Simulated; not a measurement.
# V_Al-H4 in AlP (F-43m), charge 0, part 2 of 3

Wanted: the geometry of V_Al-H4 at charge 0 in AlP (F-43m), and the states that it brings. We take a cell of 64 host atoms with 1 Al taken out and 4 H put in.

Plane-wave PAW DFT, PBE; relaxation and single points of a defect supercell.

So far. Step 2 (Geometry, PBE): Neighbours of the added atoms: H64: P8 1.41, H65 1.99, H66 1.99 Å; H65: P31 1.41, H66 1.99, H64 1.99 Å; H66: P46 1.41, H65 1.99, H64 1.99 Å; H67: P53 1.42, H64 2.02, H65 2.02 Å.

### Step 3. Levels and charges at this geometry

Level of this step: plane-wave PAW DFT, PBE; single point of a neutral defect supercell on the structure relaxed with PBE.

The relaxed structure is kept and the sampling changed to a 2×2×2 shifted mesh. This run also reports how far each state near the gap is spread, and the spin density at the nuclei.

The sampling is now a 2×2×2 shifted mesh.

Contents of q0_M1.point/input.yaml:

```yaml
crystal:
  checkpoint: "../q0_M1.relax_smeared.run"
  host: checkpoint
basis:
  ecutwfc: 420
  xc_grid: 2
hamiltonian:
  xc: pbe
kpoints:
  mp_grid: { grid: [2, 2, 2], shift: [0.5, 0.5, 0.5] }
magnetization:
  spin_polarized: true
  initial_magnetization: 1
  spin_locking: { lock_magnetization: hard }
scf:
  occupations: { method: fermi_dirac, width: 0.01 }
  max_iter: 60
output:
  forces: true
  eigenvalues: true
  charged_corrections:
    epsilon: 8.12
    static_epsilon: 10.38
    defect_position: [0.5, 0.5, 0.5]
  eigenstates: { localisation: true }
  populations: true
  efg: {}
  band_densities: [{ bands: [v1, v1] }, { bands: [c1, c1] }]
  write_density: true
  write_potential: true
  volumetric_format: npy
  elf: true
checkpoint:
  read: "../q0_M1.relax_smeared.run"
  write: "../q0_M1.point.run"
  compress: false
  write_wavefunctions: false
  write_every: 100000
```

Launch:

```sh
$ dft run input.yaml --threads 4 --pin off --max-ram 9420MiB --backend cpu --events-out ev --progress --plain --runs-dir out
```

Numbers of over 12 decimals in the logs are rounded to 6 here.

What it wrote:

```text
[...]
crystal.checkpoint: the structure is that of <dir>, a `relax` run, at its step 6: its result, under pbe at a charge of 0 e; 67 atoms read, 0 with a starting moment; crystal.structure_sha256 for this input is
[...]
Crystal: 67 atoms, lattice volume = 1336.132 Å³
Basis set: ecut = 420 eV, 26001 PW (Γ), exchange–correlation on 150×150×150 points (8 copies of the dense FFT grid, shifted against one another)
Bands: 196, of which v1, the nominal top of the filled ones, is band 129 counted from 1 (128 counted from 0)
Symmetry: 1 space group operations
[...]
k-points: 4 of 8 (time reversal used)
[...]
Starting moments: Σ|m| = 1 μB on 67 of 67 sites; this step starts from the density that it was given
[...]
iter 1 solved again at ethr=2.77e-5 eV; its pass at ethr=3.10e-3 eV (dr2=7.11e-2 eV) is discarded
[...]
SCF iter   8: F=-40945.319864 eV  HF=-40945.319864 eV  |F-HF|=1.82e-9  |Δ(HF+E_count)|=   3.60e-8  Δρ=2.32e-7 (↑2.32e-7 ↓2.12e-7)  dr2=4.86e-9  dr2_m=6.24e-11  M=1.000 μB ∫|m|=1.080 μB  ethr=1.60e-11  ⟨swp⟩=8.5  Hψ=8103  notcnv=0
SCF 1 converged in 8 iterations: F = -40945.319864 eV  dr2 = 4.86e-9
[...]
SCF converged after 8 iterations
Stability checked in part: among states of this total moment the steps that led to this state did not find it unstable. No probe was made; neither looks for a lower state of another moment (fixed_total_moment; see scf.lower_state_search)
Magnetization: 1.0000 μB (129.0000 up, 128.0000 down)
Absolute magnetization: 1.0821 μB (∫|ρ↑−ρ↓|, with the PAW one-centre terms)
[...]
Per-site moments (μB) at R_I (Å): [(0.00430574, 0.981422), (0.0040344, 0.978805), (0.00402686, 0.978895), [... 64 left out ...]
Free energy (F): -40945.319864 eV
[...]
Internal energy: -40945.318651 eV  (E = F + TS)
E sigma→0 (E₀):  -40945.319257 eV
Entropy (-TS):   -0.001214 eV (-0.018 meV/atom)
Fermi energy:    6.758674 (↑ 6.760746, ↓ 5.666093) eV
[...]
--- Forces (eV/Å), atoms counted from 1 ---
  atom   1  Al     0.02338307    -0.02721855    -0.02582845
  atom   2  Al     0.03129913     0.02731507     0.01860823
  [... 5 atoms left out ...]
  atom   8  P     -0.03505173    -0.03551212     0.03454055
  [... 3 atoms left out ...]
  atom  12  Al    -0.01533873    -0.04398410     0.01523943
  [... 18 atoms left out ...]
  atom  31  P     -0.03386080     0.03338164    -0.03459845
  [... 10 atoms left out ...]
  atom  42  Al     0.04610316     0.01496721     0.01627644
  [... 3 atoms left out ...]
  atom  46  P      0.03374725     0.03279811     0.03246107
  [... 6 atoms left out ...]
  atom  53  P      0.02117052    -0.02007438    -0.02053901
  [... 10 atoms left out ...]
  atom  64  H      0.09007328     0.07356803    -0.08911515
  atom  65  H      0.08787734    -0.08929495     0.07395892
  atom  66  H     -0.07318438    -0.08888908    -0.08808573
  atom  67  H     -0.08134312     0.08102211     0.08053354
  max |Σ_I F_I| component: 4.33e-6 eV/Å
--- PAW observables at the nuclei: V_zz in 10²¹ V/m², potentials from the cell's mean, atoms counted from 1 ---
  [... 14 lines on atoms farther from the defect left out ...]
  atom   8  P  V_zz =    +5.622326   η = 0.0031   by run symmetry: allowed
            electrostatic potential = -1492.557314 V   contact ρ = 16017.427982 e/Å³   contact ρ_s (e/Å³): all electrons +0.017766, valence +0.017276
  [... 6 lines on atoms farther from the defect left out ...]
  atom  12  Al V_zz =    +0.517897   η = 0.6238   by run symmetry: allowed
[...]
atom  31  P  V_zz =    +5.626165   η = 0.0039   by run symmetry: allowed
[...]
atom  42  Al V_zz =    +0.520081   η = 0.5883   by run symmetry: allowed
[...]
atom  46  P  V_zz =    +5.628632   η = 0.0029   by run symmetry: allowed
[...]
atom  53  P  V_zz =    +5.618657   η = 0.0009   by run symmetry: allowed
[...]
atom  64  H  V_zz =    +1.826337   η = 0.0047   by run symmetry: allowed
[...]
atom  65  H  V_zz =    +1.825818   η = 0.0047   by run symmetry: allowed
[...]
atom  66  H  V_zz =    +1.825500   η = 0.0047   by run symmetry: allowed
[...]
atom  67  H  V_zz =    +1.817513   η = 0.0000   by run symmetry: allowed
[...]
--- Band table (eV; the first three rows and the last of 8) ---
[...]
[... further k-points left out ...]
--- Löwdin populations: 67 sites ---
  site symbol       q [e]    m [muB]
     0     Al      2.6098     0.0239
     1     Al      2.6100     0.0230
  [... 5 atoms left out ...]
     7      P      5.1279     0.0029
  [... 3 atoms left out ...]
    11     Al      2.6151     0.0231
  [... 18 atoms left out ...]
    30      P      5.1279     0.0029
  [... 10 atoms left out ...]
    41     Al      2.6152     0.0232
  [... 3 atoms left out ...]
    45      P      5.1279     0.0029
  [... 6 atoms left out ...]
    52      P      5.1450     0.0153
  [... 10 atoms left out ...]
    63      H      0.9935     0.0019
    64      H      0.9936     0.0019
    65      H      0.9936     0.0019
    66      H      0.9962     0.0014
  spilling = 0.008114 (of n_electrons = 257.000000)
--- Band densities, each state counted as filled ---
  window                                       electrons  max residual (eV)  cut levels
  bands: [v1, v1]                    1.000000 + 1.000000             1.3e-4           0
  bands: [c1, c1]                    1.000000 + 1.000000             1.2e-4           2
```

It took 2.8 min on 4 threads of Arm Neoverse V2, shared host; peak memory 5.1 GiB.

Under PBE at a 2×2×2 shifted mesh the largest force component on this structure is 0.09 eV/Å.

From eigenstates.tsv, first k-point; energies on the run's zero. The participation number counts the atoms that a state is spread over, of 67; bands count from 0.

| spin | band | energy (eV) | occupation | participation | largest share on | share |
| --- | --- | --- | --- | --- | --- | --- |
| down | 122 | 3.994 | 1.00 | 48.9 | P24 | 0.03 |
| down | 123 | 4.221 | 1.00 | 41.1 | P39 | 0.06 |
| down | 124 | 4.222 | 1.00 | 39.1 | P13 | 0.08 |
| down | 125 | 4.253 | 1.00 | 42.8 | P29 | 0.04 |
| down | 126 | 4.512 | 1.00 | 48.7 | P7 | 0.03 |
| down | 127 | 4.514 | 1.00 | 48.4 | P5 | 0.04 |
| down | 128 | 6.816 | 0.00 | 63.3 | Al12 | 0.02 |
| down | 129 | 6.855 | 0.00 | 60.8 | Al4 | 0.03 |
| down | 130 | 6.862 | 0.00 | 60.9 | Al2 | 0.02 |
| down | 131 | 7.405 | 0.00 | 55.3 | P8 | 0.05 |
| down | 132 | 7.506 | 0.00 | 58.5 | Al59 | 0.03 |
| up | 123 | 4.215 | 1.00 | 41.1 | P39 | 0.06 |
| up | 124 | 4.216 | 1.00 | 39.1 | P13 | 0.08 |
| up | 125 | 4.247 | 1.00 | 42.9 | P29 | 0.04 |
| up | 126 | 4.506 | 1.00 | 48.8 | P7 | 0.03 |
| up | 127 | 4.508 | 1.00 | 48.4 | P5 | 0.04 |
| up | 128 | 6.719 | 0.98 | 61.0 | Al4 | 0.03 |
| up | 129 | 6.803 | 0.01 | 62.8 | Al17 | 0.02 |
| up | 130 | 6.841 | 0.00 | 60.8 | Al2 | 0.02 |
| up | 131 | 7.364 | 0.00 | 57.4 | P8 | 0.05 |
| up | 132 | 7.457 | 0.00 | 58.3 | Al49 | 0.03 |
| up | 133 | 7.463 | 0.00 | 57.8 | Al59 | 0.03 |

Under PBE at the first k-point of a 2×2×2 shifted mesh, the highest filled state is spin up, spread over 61 of 67 atoms, and the lowest empty one, 0.08 eV above it, is spin up, spread over 63 of 67 atoms.

Löwdin populations of the atoms near the centre, and their excess over far atoms of the same element, which can also hold differences between inequivalent host sites (the log counts sites from 0):

| atom | distance from the centre (Å) | electrons | excess |
| --- | --- | --- | --- |
| H64 | 1.22 | 0.994 | - |
| H66 | 1.22 | 0.994 | - |
| H65 | 1.22 | 0.994 | - |
| H67 | 1.25 | 0.996 | - |
| P8 | 2.63 | 5.128 | -0.210 |
| P46 | 2.63 | 5.128 | -0.210 |
| P31 | 2.64 | 5.128 | -0.210 |
| P53 | 2.66 | 5.145 | -0.193 |

The atoms' spheres hold 0.16 of the 1 μB, none over 0.01 μB.

Contact couplings A = (2/3) μ0 ge μB gN μN ρs / (2S h), for each element's most abundant magnetic isotope:

| atom | isotope | distance from the centre (Å) | contact spin density (e/Å³) | A (MHz) |
| --- | --- | --- | --- | --- |
| P13 | 31P | 7.15 | 0.372 | 99.8 |
| P21 | 31P | 4.58 | 0.356 | 95.4 |
| P37 | 31P | 4.57 | 0.356 | 95.4 |
| P60 | 31P | 4.58 | 0.355 | 95.4 |
| P45 | 31P | 6.02 | 0.331 | 88.9 |
| P29 | 31P | 6.02 | 0.331 | 88.9 |
| P5 | 31P | 6.02 | 0.331 | 88.9 |
| P53 | 31P | 2.66 | 0.256 | 68.6 |
| P54 | 31P | 6.03 | 0.0662 | 17.8 |
| P55 | 31P | 6.03 | 0.0655 | 17.6 |

Valence density in the ac plane at fractional y = 0.500, through the centre, with atoms of Al within 0.45 Å of it. It is the smooth field of the valence electrons, not physical close to the nuclei.

Ten even steps from '_' (0.02 e/Å³) to '@' (0.22 e/Å³), each cell a mean:
```
--++%%##==::..____..::==##%%++----##%%++--..______..--++%%##--
##%%@@%%++--::....::--++%%@@%%####@@%%##==--......--==##@@@@##
****##%%##**++======**##%%##**++**######**++======++##%%%%##**
::--==**%%@@%%####%%%%##**==--::::--++##%%%%####%%@@@@##++==::
__..::==##@@##++++##@@**==::..__....--++%%@@**==++@@%%**--....
____..--**##==::::++##++--..________::==**##--::::**##++::..__
____..--**%%++----**%%++::..________..--**##++--==##%%++::..__
..::--++##@@%%####%%##++--..______..::==**%%####%%@@%%**==::..
--==++######**++++++++====--::....::--==++++++++**##%%##**++==
##%%%%%%**++--::::::::--++++==----++++==--::::::::==**##%%%%##
++##@@##++::..______..::==++++--==++++--..______..::--**%%%%**
::==##**==..__________..::----::::----::__________..::++##++::
--++%%##==::__________..--====::--==--::..________..--++%%##--
##%%@@%%++--::........--++**++----++++--::........::==##@@@@##
++**######**==--------======--::::--====--------==++**##%%##**
::--==**##%%%%##**##**++--::..____..::==++******##%%%%##++==::
__..::==##@@%%****%%##++--..________..--**%%##++**@@%%++--....
____..--**##==::::++##++::..________..--**##==::--**##==::..__
____..--**%%++::--**%%**--..______..::==##%%==::--**%%++::..__
..::--++%%@@@@****%%@@##++--::....::==**%%@@##**##@@@@**==::..
--==++##%%%%##****####%%##**==--==++**##%%##******%%%%%%**++==
##%%%%%%##++--::::--++**%%%%%%####%%%%##**==--::--==**##%%%%##
++##@@##++--........--++##@@##++**%%%%**==::..__..::--**%%%%**
::--##**==..________..==**##==::::++##++::..______..::++##**::
```
Columns run along a (11.0 Å), rows up along c (11.0 Å). Atoms in or near the plane, at fractional coordinates: Al at (0.00, 0.00), Al at (0.25, 0.25), Al at (0.00, 0.50), Al at (0.25, 0.75), Al at (0.50, 0.00), Al at (0.76, 0.24), Al at (0.76, 0.75).

Electrostatic potential energy in the ac plane at fractional y = 0.500, through the centre, with atoms of Al within 0.45 Å of it. With pseudopotentials it is smooth inside the atoms' cores, unlike the true potential.

Values in units of 1e0 eV, 13 rows by 16 columns, each cell a mean:
```
-7.8 -0.6  7.7  9.0  9.1  8.3  2.9 -7.8 -7.9 -0.5  7.7  9.0  9.1  8.3  3.0 -7.8
 5.2  6.8  6.8  5.0  4.7  6.7  6.9  5.7  5.3  6.8  7.0  5.4  4.4  6.4  6.9  5.7
 9.1  8.2  1.9 -8.1 -8.0 -0.2  7.8  9.0  9.1  8.4  3.6 -7.8 -7.6 -2.3  7.4  9.0
 9.3  8.3  0.9 -8.3 -7.6 -1.4  7.9  9.2  9.3  8.5  2.9 -8.5 -6.8 -3.7  7.4  9.2
 7.2  7.3  6.4  3.1  2.5  6.3  8.0  8.6  8.7  8.1  6.9  3.6  2.2  5.7  7.3  7.3
-6.6  1.8  7.7  8.8  8.8  8.6  7.4  6.7  6.9  6.9  8.4  8.8  8.9  8.2  4.3 -5.4
-5.3 -3.9  7.7  9.3  9.3  9.0  7.8  6.9  7.2  7.4  8.8  9.3  9.3  8.5  0.7 -7.9
-3.0  4.1  7.6  8.4  8.4  8.2  7.4  7.0  7.4  7.2  8.3  8.4  8.4  7.9  5.5 -1.5
 8.3  7.8  5.6 -0.7 -1.5  4.9  7.9  8.8  9.0  8.4  6.4  0.6 -1.8  4.1  7.4  8.2
 9.3  8.3 -0.1 -7.6 -6.2 -2.7  7.8  9.2  9.3  8.6  2.5 -8.6 -4.8 -5.4  7.3  9.2
 8.8  8.0  3.3 -6.6 -7.1  1.9  7.8  8.8  8.8  8.2  4.7 -5.8 -7.4 -0.3  7.4  8.8
 1.6  5.7  7.2  6.9  6.8  7.3  6.4  2.6  1.5  5.7  7.2  7.0  6.6  7.2  6.5  2.8
-6.8 -2.7  7.7  9.2  9.3  8.4  1.5 -8.3 -6.9 -2.7  7.7  9.2  9.3  8.4  1.7 -8.3
```
Columns run along a (11.0 Å; values clipped at the 3rd and 97th percentile), rows up along c (11.0 Å). Atoms in or near the plane, at fractional coordinates: Al at (0.00, 0.00), Al at (0.25, 0.25), Al at (0.00, 0.50), Al at (0.25, 0.75), Al at (0.50, 0.00), Al at (0.76, 0.24), Al at (0.76, 0.75).

ELF in the ac plane at fractional y = 0.500, through the centre, with atoms of Al within 0.45 Å of it. It is the smooth field of the valence electrons, not physical close to the nuclei.

Ten even steps from '_' (0.01) to '@' (0.73), each cell a mean:
```
....++**--..________..--**++....__--**++::..________::==**--__
--**@@%%**==::....::==**%%@@##--==%%@@##++--..__..--++##@@%%==
==**%%%%%%##++----++##%%%%%%**==++##%%%%##**==--==**##%%%%##++
..::++##%%@@%%++++%%@@%%##++--..::==**##@@@@**==**@@@@%%**==::
____::==##%%++....++%%##==::..____..--++%%##--..::##%%**--..__
____..::====__......====::__________..--++--__....::++--..____
____..--++**::____--**++::__________..--**++..__..==**==::____
__..--**%%@@##====##%%**--..________::==##%%**--++%%@@##==::..
::==**%%%%%%**====****++==--::____--====++**++==++##%%%%##++--
==##@@@@##++--....::--==##@@++..::##@@**--::....::==**%%@@%%++
..==%%%%++--..______..::**##==..::##%%==..________..==**%%##::
::__--++--..____________......____....______________..====::..
__..++**--..__________..--==::__..----::__________..::++**--__
--**@@%%**==::____....--%%@@**..::##@@**::..____..--++##@@%%==
==**%%%%%%##==--::--====**##==__..++##++==--::::--**##%%%%##++
..--++##%%@@##++++####**--::..____..::==**##**==**%%@@%%**==::
____::==##%%++::::**%%**--..________..==####==::--##%%**--..__
______::====........++==::__________..--++--__....::++--..____
____..--++**....__::**++--..________::==**++....__--**==::____
__..--**%%@@##----##@@%%++--..__..::==##%%@@++::==@@@@##==::..
::==**##%%@@##====##%%%%##**==::--++##%%%%%%**==++%%@@%%##++--
==##@@%%##**--::::--++##@@@@##==++%%@@%%**==::..::==**%%@@%%++
..==%%##++::..____..::++##%%==..::##%%**==..______..--**%%##::
::__--++--..________..::==--__::..::++==::__________..--==::..
```
Columns run along a (11.0 Å), rows up along c (11.0 Å). Atoms in or near the plane, at fractional coordinates: Al at (0.00, 0.00), Al at (0.25, 0.25), Al at (0.00, 0.50), Al at (0.25, 0.75), Al at (0.50, 0.00), Al at (0.76, 0.24), Al at (0.76, 0.75).

[end of part 2 of 3]

[Logs are printed without paths, hosts, clocks, repeated set-up lines and the standing remarks that a program may print on its own settings, such as how far it seeks lower states.]

[Hosts, paths, dates, database ids (printed as entryN), source tags and the programs' standing remarks are cut or masked in the printed files.]

[A defect's name tells the site on which it was built; relaxed atoms can leave that site.]

[For some hosts the program warned that the k-mesh of the response run may be too coarse for force constants and the static dielectric constant; such warnings are not shown here.]
